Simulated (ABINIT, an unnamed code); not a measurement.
# BaZnBO3F (P-6): bands and cutoff in G0W0 with ABINIT

Aim: raise bands and screening cutoff together for BaZnBO3F (P-6) and follow gap and time.

Calculated with ABINIT 10.8.3; LDA and many-body steps on it, plane waves.

## Step 1: Starting point

The structure is hexagonal, space group P-6 (No. 174). The conventional cell has a = 5.066 Å, b = 5.066 Å, c = 4.280 Å, α = 90.00°, β = 90.00°, γ = 120.00°. Nearest to Ba lie 6 O at 2.80 Å and 3 F at 2.92 Å. Nearest to Zn lie 3 O at 1.94 Å and 2 F at 2.14 Å. Nearest to B lie 3 O at 1.37 Å. O has 1 B at 1.37 Å and 1 Zn at 1.94 Å and 2 Ba at 2.80 Å nearest. Nearest to F lie 2 Zn at 2.14 Å and 3 Ba at 2.92 Å. Farther neighbours and most contacts between anions are not listed.

The cell and positions come from the Crystallography Open Database and are kept as given unless a step says otherwise. Spin-orbit coupling is left out unless a step names it.

## Step 2: Empty states on the mesh, 3×3×2 mesh, 201 bands

This step: ABINIT 10.8.3; DFT, LDA, plane waves, norm-conserving pseudopotentials.

The sums over transitions need many empty states on a uniform mesh; this step solves for them.

The input, run.abi:

```
acell 3*1.0 Angstrom
rprim 
  5.065789999979 0.000000000005 0.000000000000
  -2.532894999994 4.387102830216 0.000000000000
  0.000000000000 0.000000000000 4.279990000000
ntypat 5
znucl 56 30 5 8 9
natom 7
typat 1 2 3 4 4 4 5
xred 
  0.000000000000 0.000000000000 0.000000000000
  0.333333333333 0.666666666667 0.500000000000
  0.666666666667 0.333333333333 0.500000000000
  0.386200000000 0.313000000000 0.500000000000
  0.926800000000 0.613800000000 0.500000000000
  0.687000000000 0.073200000000 0.500000000000
  0.333333333333 0.666666666667 0.000000000000
pp_dirpath "pseudos"
pseudos "Ba.upf, Zn.upf, B.upf, O.upf, F.upf"
ecut 36
ngkpt 3 3 2
nshiftk 1
shiftk 0 0 0
kptopt 1
chksymbreak 0
iscf -2
irdden 1
istwfk *1
nband 201
nbdbuf 18
tolwfr 1e-09
nstep 60
prtvol 0
indata_prefix "in"
outdata_prefix "out"
tmpdata_prefix "tmp"
```

Run with:

```bash
OMP_NUM_THREADS=1 mpirun -n 4 abinit run.abi > log
```

Numbers of over 12 decimals in the logs are rounded to 6 here.

The program printed:

```text
.Version 10.8.3 of ABINIT. v10.8.2 released Aug 2026.

 Symmetries : space group P-6 (#174); Bravais hP (primitive hexag.)
[... echo of the input left out ...]
== DATASET  1 ==================================================================
-   mpi_nproc: 4, omp_nthreads: 1 (-1 if OMP is not activated)

--- !DatasetInfo
iteration_state: {dtset: 1, }
dimensions: {natom: 7, nkpt: 6, mband: 201, nsppol: 1, nspinor: 1, nspden: 1, mpw: 6682, }
cutoff_energies: {ecut:  36.0, pawecutdg:  -1.0, }
[...]
2.87075    2.88273    2.88273    2.89557    2.89557    2.91056    2.92021    2.92021
   2.92681    2.92681    2.98329    2.98331    2.99979    3.02264    3.02441    3.03170
   3.04218
 prteigrs : prtvol=0 or 1, do not print more k-points.

== END DATASET(S) ==============================================================
================================================================================

 -outvars: echo values of variables after computation  --------
            nband         201
             nkpt           6
          spgroup         174
 [... the other variables as echoed above ...]

 Calculation completed.
```

The job ended after 2.1 min (4 MPI ranks of Arm Neoverse V1, shared host; peak memory 0.46 GiB; 8.4 min of CPU time).

This step gave:

```
gap                                                           : 3.590 eV
k of the valence top                                          : 0.3333, 0.3333, 0
k of the conduction bottom                                    : 0, 0, 0
least direct gap                                              : 4.188 eV
k points computed                                             : 6
lowest point of the top converged band, above the valence top : 72.0715 eV
```

On this mesh the gap is 3.590 eV.

The density comes from a self-consistent run that is not shown.

## Step 3: Screening, 3×3×2 mesh, 48 bands, screening to 62.6 eV

The RPA dielectric matrix is built and inverted for each q.

This step: RPA screening on LDA, plane waves, norm-conserving pseudopotentials.

run.abi, as its differences from that of step 2:

```diff
@@ -25,10 +25,11 @@
 chksymbreak 0
-iscf -2
-irdden 1
 istwfk *1
-nband 201
-nbdbuf 18
-tolwfr 1e-09
-nstep 60
-prtvol 0
+occopt 1
+irdwfk 1
+optdriver 3
+nband 48
+ecuteps 2.3
+inclvkb 2
+awtr 1
+symchi 1
 indata_prefix "in"
```

The program printed:

```text
.Version 10.8.3 of ABINIT. v10.8.2 released Aug 2026.

 Symmetries : space group P-6 (#174); Bravais hP (primitive hexag.)
[... echo of the input left out ...]
== DATASET  1 ==================================================================
-   mpi_nproc: 4, omp_nthreads: 1 (-1 if OMP is not activated)

--- !DatasetInfo
iteration_state: {dtset: 1, }
dimensions: {natom: 7, nkpt: 6, mband: 48, nsppol: 1, nspinor: 1, nspden: 1, mpw: 6682, }
cutoff_energies: {ecut:  36.0, pawecutdg:  -1.0, }
electrons: {nelect:   5.80000000E+01, charge:   0.00000000E+00, occopt:   1.00000000E+00, tsmear:   1.00000000E-02, }

 SCREENING: Calculation of the susceptibility and dielectric matrices

 Based on a program developped by R.W. Godby, V. Olevano, G. Onida, and L. Reining.
 Incorporated in ABINIT by V. Olevano, G.-M. Rignanese, and M. Torrent.
.Using double precision arithmetic ; gwpc =  8

[... cell and pseudopotentials left out ...]
--------------------------------------------------------------------------------

 ==== K-mesh for the wavefunctions ====
 Number of points in the irreducible wedge :     6
[... list of points left out ...]
 Together with  6 symmetry operations and time-reversal symmetry
 yields    18 points in the full Brillouin Zone.

 ==== Q-mesh for the screening function ====
 Number of points in the irreducible wedge :     6
[... list of points left out ...]
 Together with  6 symmetry operations and time-reversal symmetry
 yields    18 points in the full Brillouin Zone.

 setmesh: FFT mesh size selected  =    27x   27x   27
          total number of points  =        19683

 vcoul_init : cutoff-mode = AUXILIARY_FUNCTION
 q-points for optical limit:   1
     1)      0.000010    0.000020    0.000030

- screening: taking advantage of time-reversal symmetry
- Maximum band index for partially occupied states nbvw = 29
- Remaining bands to be divided among processors   nbcw = 19
- Number of bands treated by each node ~4

 Number of electrons calculated from density =   58.0000; Expected =   58.0000
 average of density, n =  0.090357
 r_s =    1.3824
 omega_plasma =   28.9960 [eV]

 calculating chi0 at frequencies [eV] :
  1    0.000000E+00    0.000000E+00
  2    0.000000E+00    2.899596E+01

--------------------------------------------------------------------------------
  q-point number  1        q = ( 0.000000, 0.000000, 0.000000) [r.l.u.]
--------------------------------------------------------------------------------
[... chi0 elements left out ...]
 For q-point:  0.000010 0.000020 0.000030
  dielectric constant =   2.7912
  dielectric constant without local fields =   2.9883

  Average fulfillment of the sum rule on Im[epsilon] for q-point    1 :     15.89  [%]
[... wings left out ...]
  q-point number  2        q = ( 0.333333, 0.000000, 0.000000) [r.l.u.]
--------------------------------------------------------------------------------
[... chi0 elements left out ...]
  Average fulfillment of the sum rule on Im[epsilon] for q-point    2 :     26.39  [%]

 [... 4 further q-points ...]
```

Run time: 12 s. Hardware: 4 MPI ranks; peak memory 0.84 GiB; 49 s of CPU time.

Numbers from this step:

```
ε∞ with local fields, on this mesh, along the program's q direction : 2.791
the same without local fields                                       : 2.988
plasma frequency                                                    : 29.00 eV
plane waves in the screening matrix                                 : 95
```

Local fields lower ε∞ by 7 %. On a Γ-centred mesh this coarse the value itself is usually too large, while a short band sum pulls it down.

## Step 4: 48 bands, 62.6 eV

The self-energy is evaluated for the states that the input lists, and the levels follow from it, in one-shot runs by the linearised quasiparticle equation.

This step: G0W0 on LDA, plane waves, norm-conserving pseudopotentials.

run.abi, as its differences from that of step 3:

```diff
@@ -28,8 +28,17 @@
 irdwfk 1
-optdriver 3
+optdriver 4
 nband 48
+gwcalctyp 0
+ecutsigx 36
+symsigma 1
+nkptgw 2
+kptgw 
+  0.3333333333 0.3333333333 0.0000000000
+  0.0000000000 0.0000000000 0.0000000000
+bdgw 
+  28 31
+  28 31
 ecuteps 2.3
-inclvkb 2
-awtr 1
-symchi 1
+irdscr 1
+ppmodel 1
 indata_prefix "in"
```

The program printed:

```text
.Version 10.8.3 of ABINIT. v10.8.2 released Aug 2026.

 Symmetries : space group P-6 (#174); Bravais hP (primitive hexag.)
[... echo of the input left out ...]
== DATASET  1 ==================================================================
-   mpi_nproc: 4, omp_nthreads: 1 (-1 if OMP is not activated)

--- !DatasetInfo
iteration_state: {dtset: 1, }
dimensions: {natom: 7, nkpt: 6, mband: 48, nsppol: 1, nspinor: 1, nspden: 1, mpw: 6682, }
cutoff_energies: {ecut:  36.0, pawecutdg:  -1.0, }
electrons: {nelect:   5.80000000E+01, charge:   0.00000000E+00, occopt:   1.00000000E+00, tsmear:   1.00000000E-02, }

 SIGMA: Calculation of the GW corrections

 Based on a program developped by R.W. Godby, V. Olevano, G. Onida, and L. Reining.
 Incorporated in ABINIT by V. Olevano, G.-M. Rignanese, and M. Torrent.
.Using double precision arithmetic ; gwpc =  8

[... cell and pseudopotentials left out ...]
--------------------------------------------------------------------------------

 ==== K-mesh for the wavefunctions ====
 Number of points in the irreducible wedge :     6
[... list of points left out ...]
 Together with  6 symmetry operations and time-reversal symmetry
 yields    18 points in the full Brillouin Zone.

 ==== Q-mesh for screening function ====
 Number of points in the irreducible wedge :     6
[... list of points left out ...]
 Together with  6 symmetry operations and time-reversal symmetry
 yields    18 points in the full Brillouin Zone.

 vcoul_init : cutoff-mode = AUXILIARY_FUNCTION
 q-points for optical limit:   1
     1)      0.000010    0.000020    0.000030
 setmesh: FFT mesh size selected  =    45x   45x   45
          total number of points  =        91125

 Number of electrons calculated from density =   58.0000; Expected =   58.0000
 average of density, n =  0.090357
 r_s =    1.3824
 omega_plasma =   28.9960 [eV]

 === KS Band Gaps ===
  >>>> For spin  1
   Minimum direct gap =   4.1880 [eV], located at k-point      :   0.0000  0.0000  0.0000
   Fundamental gap    =   3.5898 [eV], Top of valence bands at :   0.3333  0.3333  0.0000
                                       Bottom of conduction at :   0.0000  0.0000  0.0000
 SIGMA fundamental parameters:
 PLASMON POLE MODEL  1
 number of plane-waves for SigmaX                 6591
 number of plane-waves for SigmaC and W             95
 number of plane-waves for wavefunctions          6591
 number of bands                                    48
 number of independent spin polarizations            1
 number of spinorial components                      1
 number of k-points in IBZ                           6
 number of q-points in IBZ                           6
 number of symmetry operations                       6
 number of k-points in BZ                           18
 number of q-points in BZ                           18
 number of frequencies for dSigma/dE                 9
 frequency step for dSigma/dE [eV]                0.25
 number of omega for Sigma on real axis              0
 max omega for Sigma on real axis  [eV]           0.00
 zcut for avoiding poles [eV]                     0.10

 EPSILON^-1 parameters (SCR file):
 dimension of the eps^-1 matrix on file             95
 dimension of the eps^-1 matrix used                95
 number of plane-waves for wavefunctions          6591
 number of bands                                    48
 number of q-points in IBZ                           6
 number of frequencies                               2
 number of real frequencies                          1
 number of imag frequencies                          1

 matrix elements of self-energy operator (all in [eV])

 Perturbative Calculation

--- !SelfEnergy_ee
iteration_state: {dtset: 1, }
kpoint     : [   0.333,    0.333,    0.000, ]
spin       : 1
KS_gap     :    4.922
QP_gap     :    7.817
Delta_QP_KS:    2.895
data: !SigmaeeData |
     Band     E0 <VxcDFT>   SigX SigC(E0)      Z dSigC/dE  Sig(E)    E-E0       E
       28   2.445 -20.036 -25.537   4.437   0.797  -0.254 -20.884  -0.848   1.596
       29   3.150 -21.208 -26.908   4.612   0.797  -0.254 -22.075  -0.867   2.283
       30   8.072  -9.004  -4.268  -2.425   0.877  -0.140  -6.976   2.028  10.100
       31   9.334 -15.305  -9.763  -2.240   0.852  -0.174 -12.492   2.814  12.147

--- !SelfEnergy_ee
iteration_state: {dtset: 1, }
kpoint     : [   0.000,    0.000,    0.000, ]
spin       : 1
KS_gap     :    4.188
QP_gap     :    7.131
Delta_QP_KS:    2.943
data: !SigmaeeData |
     Band     E0 <VxcDFT>   SigX SigC(E0)      Z dSigC/dE  Sig(E)    E-E0       E
       28   2.552 -21.988 -27.907   4.629   0.801  -0.249 -23.020  -1.033   1.519
       29   2.552 -21.988 -27.907   4.629   0.801  -0.249 -23.020  -1.033   1.519
       30   6.740 -10.839  -6.266  -2.375   0.870  -0.150  -8.928   1.911   8.651
       31   9.153 -12.244  -6.864  -2.360   0.866  -0.155  -9.629   2.615  11.767

== END DATASET(S) ==============================================================
================================================================================

 -outvars: echo values of variables after computation  --------
           etotal      0.0000000000E+00
            nband          48
             nkpt           6
          spgroup         174
 [... the other variables as echoed above ...]

 Calculation completed.
```

Wall time 5.7 s (4 MPI ranks); peak memory 0.2 GiB.

This step gave:

```
G0W0 gap on the points computed              : 6.368 eV
starting gap on the mesh                     : 3.590 eV
k of the valence top                         : 0.3333, 0.3333, 0
k of the conduction bottom                   : 0, 0, 0
Z at the valence top                         : 0.797
Z at the conduction bottom                   : 0.87
least direct G0W0 gap on the computed points : 7.132 eV
```

The gap on the mesh goes from 3.59 eV to 6.37 eV, a correction of +2.78 eV.

## Step 5: Screening, 3×3×2 mesh, 92 bands, screening to 114.3 eV

This step: RPA screening on LDA, plane waves, norm-conserving pseudopotentials.

run.abi, as its differences from that of step 4:

```diff
@@ -28,17 +28,8 @@
 irdwfk 1
-optdriver 4
-nband 48
-gwcalctyp 0
-ecutsigx 36
-symsigma 1
-nkptgw 2
-kptgw 
-  0.3333333333 0.3333333333 0.0000000000
-  0.0000000000 0.0000000000 0.0000000000
-bdgw 
-  28 31
-  28 31
-ecuteps 2.3
-irdscr 1
-ppmodel 1
+optdriver 3
+nband 92
+ecuteps 4.2
+inclvkb 2
+awtr 1
+symchi 1
 indata_prefix "in"
```

The program printed:

```text
.Version 10.8.3 of ABINIT. v10.8.2 released Aug 2026.

 Symmetries : space group P-6 (#174); Bravais hP (primitive hexag.)
[... echo of the input left out ...]
== DATASET  1 ==================================================================
-   mpi_nproc: 4, omp_nthreads: 1 (-1 if OMP is not activated)

--- !DatasetInfo
iteration_state: {dtset: 1, }
dimensions: {natom: 7, nkpt: 6, mband: 92, nsppol: 1, nspinor: 1, nspden: 1, mpw: 6682, }
cutoff_energies: {ecut:  36.0, pawecutdg:  -1.0, }
electrons: {nelect:   5.80000000E+01, charge:   0.00000000E+00, occopt:   1.00000000E+00, tsmear:   1.00000000E-02, }

 SCREENING: Calculation of the susceptibility and dielectric matrices

 Based on a program developped by R.W. Godby, V. Olevano, G. Onida, and L. Reining.
 Incorporated in ABINIT by V. Olevano, G.-M. Rignanese, and M. Torrent.
.Using double precision arithmetic ; gwpc =  8

[... cell and pseudopotentials left out ...]
--------------------------------------------------------------------------------

 ==== K-mesh for the wavefunctions ====
 Number of points in the irreducible wedge :     6
[... list of points left out ...]
 Together with  6 symmetry operations and time-reversal symmetry
 yields    18 points in the full Brillouin Zone.

 ==== Q-mesh for the screening function ====
 Number of points in the irreducible wedge :     6
[... list of points left out ...]
 Together with  6 symmetry operations and time-reversal symmetry
 yields    18 points in the full Brillouin Zone.

 setmesh: FFT mesh size selected  =    30x   30x   30
          total number of points  =        27000

 vcoul_init : cutoff-mode = AUXILIARY_FUNCTION
 q-points for optical limit:   1
     1)      0.000010    0.000020    0.000030

- screening: taking advantage of time-reversal symmetry
- Maximum band index for partially occupied states nbvw = 29
- Remaining bands to be divided among processors   nbcw = 63
- Number of bands treated by each node ~15

 Number of electrons calculated from density =   58.0000; Expected =   58.0000
 average of density, n =  0.090357
 r_s =    1.3824
 omega_plasma =   28.9960 [eV]

 calculating chi0 at frequencies [eV] :
  1    0.000000E+00    0.000000E+00
  2    0.000000E+00    2.899596E+01

--------------------------------------------------------------------------------
  q-point number  1        q = ( 0.000000, 0.000000, 0.000000) [r.l.u.]
--------------------------------------------------------------------------------
[... chi0 elements left out ...]
 For q-point:  0.000010 0.000020 0.000030
  dielectric constant =   2.9049
  dielectric constant without local fields =   3.1869

  Average fulfillment of the sum rule on Im[epsilon] for q-point    1 :     35.57  [%]
[... wings left out ...]
  q-point number  2        q = ( 0.333333, 0.000000, 0.000000) [r.l.u.]
--------------------------------------------------------------------------------
[... chi0 elements left out ...]
  Average fulfillment of the sum rule on Im[epsilon] for q-point    2 :     44.36  [%]

 [... 4 further q-points ...]
```

Wall time 37 s (4 MPI ranks); peak memory 1 GiB; 2.4 min of CPU time.

This step gave:

| Item | Value |
| --- | --- |
| ε∞ with local fields, on this mesh, along the program's q direction | 2.905 |
| the same without local fields | 3.187 |
| plasma frequency | 29.00 eV |
| plane waves in the screening matrix | 277 |

[end of part 1 of 2]

[Paths, hosts, dates, memory and timing lines, banners, echoed tables and standing remarks are left out of the program output.]

[Logs are printed without paths, hosts, clocks, repeated set-up lines and the standing remarks that a program may print on its own settings, such as how far it seeks lower states.]

[Runs of the session that timed out or met a known fault of the program may be left out.]

[Hosts, paths, dates, database ids (printed as entryN), source tags and the programs' standing remarks are cut or masked in the printed files.]

[G0W0 gaps are taken among the corrected bands and points alone; a level outside them can change the order at an edge.]

[Where the unnamed code stands beside ABINIT at settings called matched, ABINIT's density can come from a denser mesh and the files from another edition; pairs whose starting gaps differed by over 0.03 eV were left out, so agreement reads better than it is.]
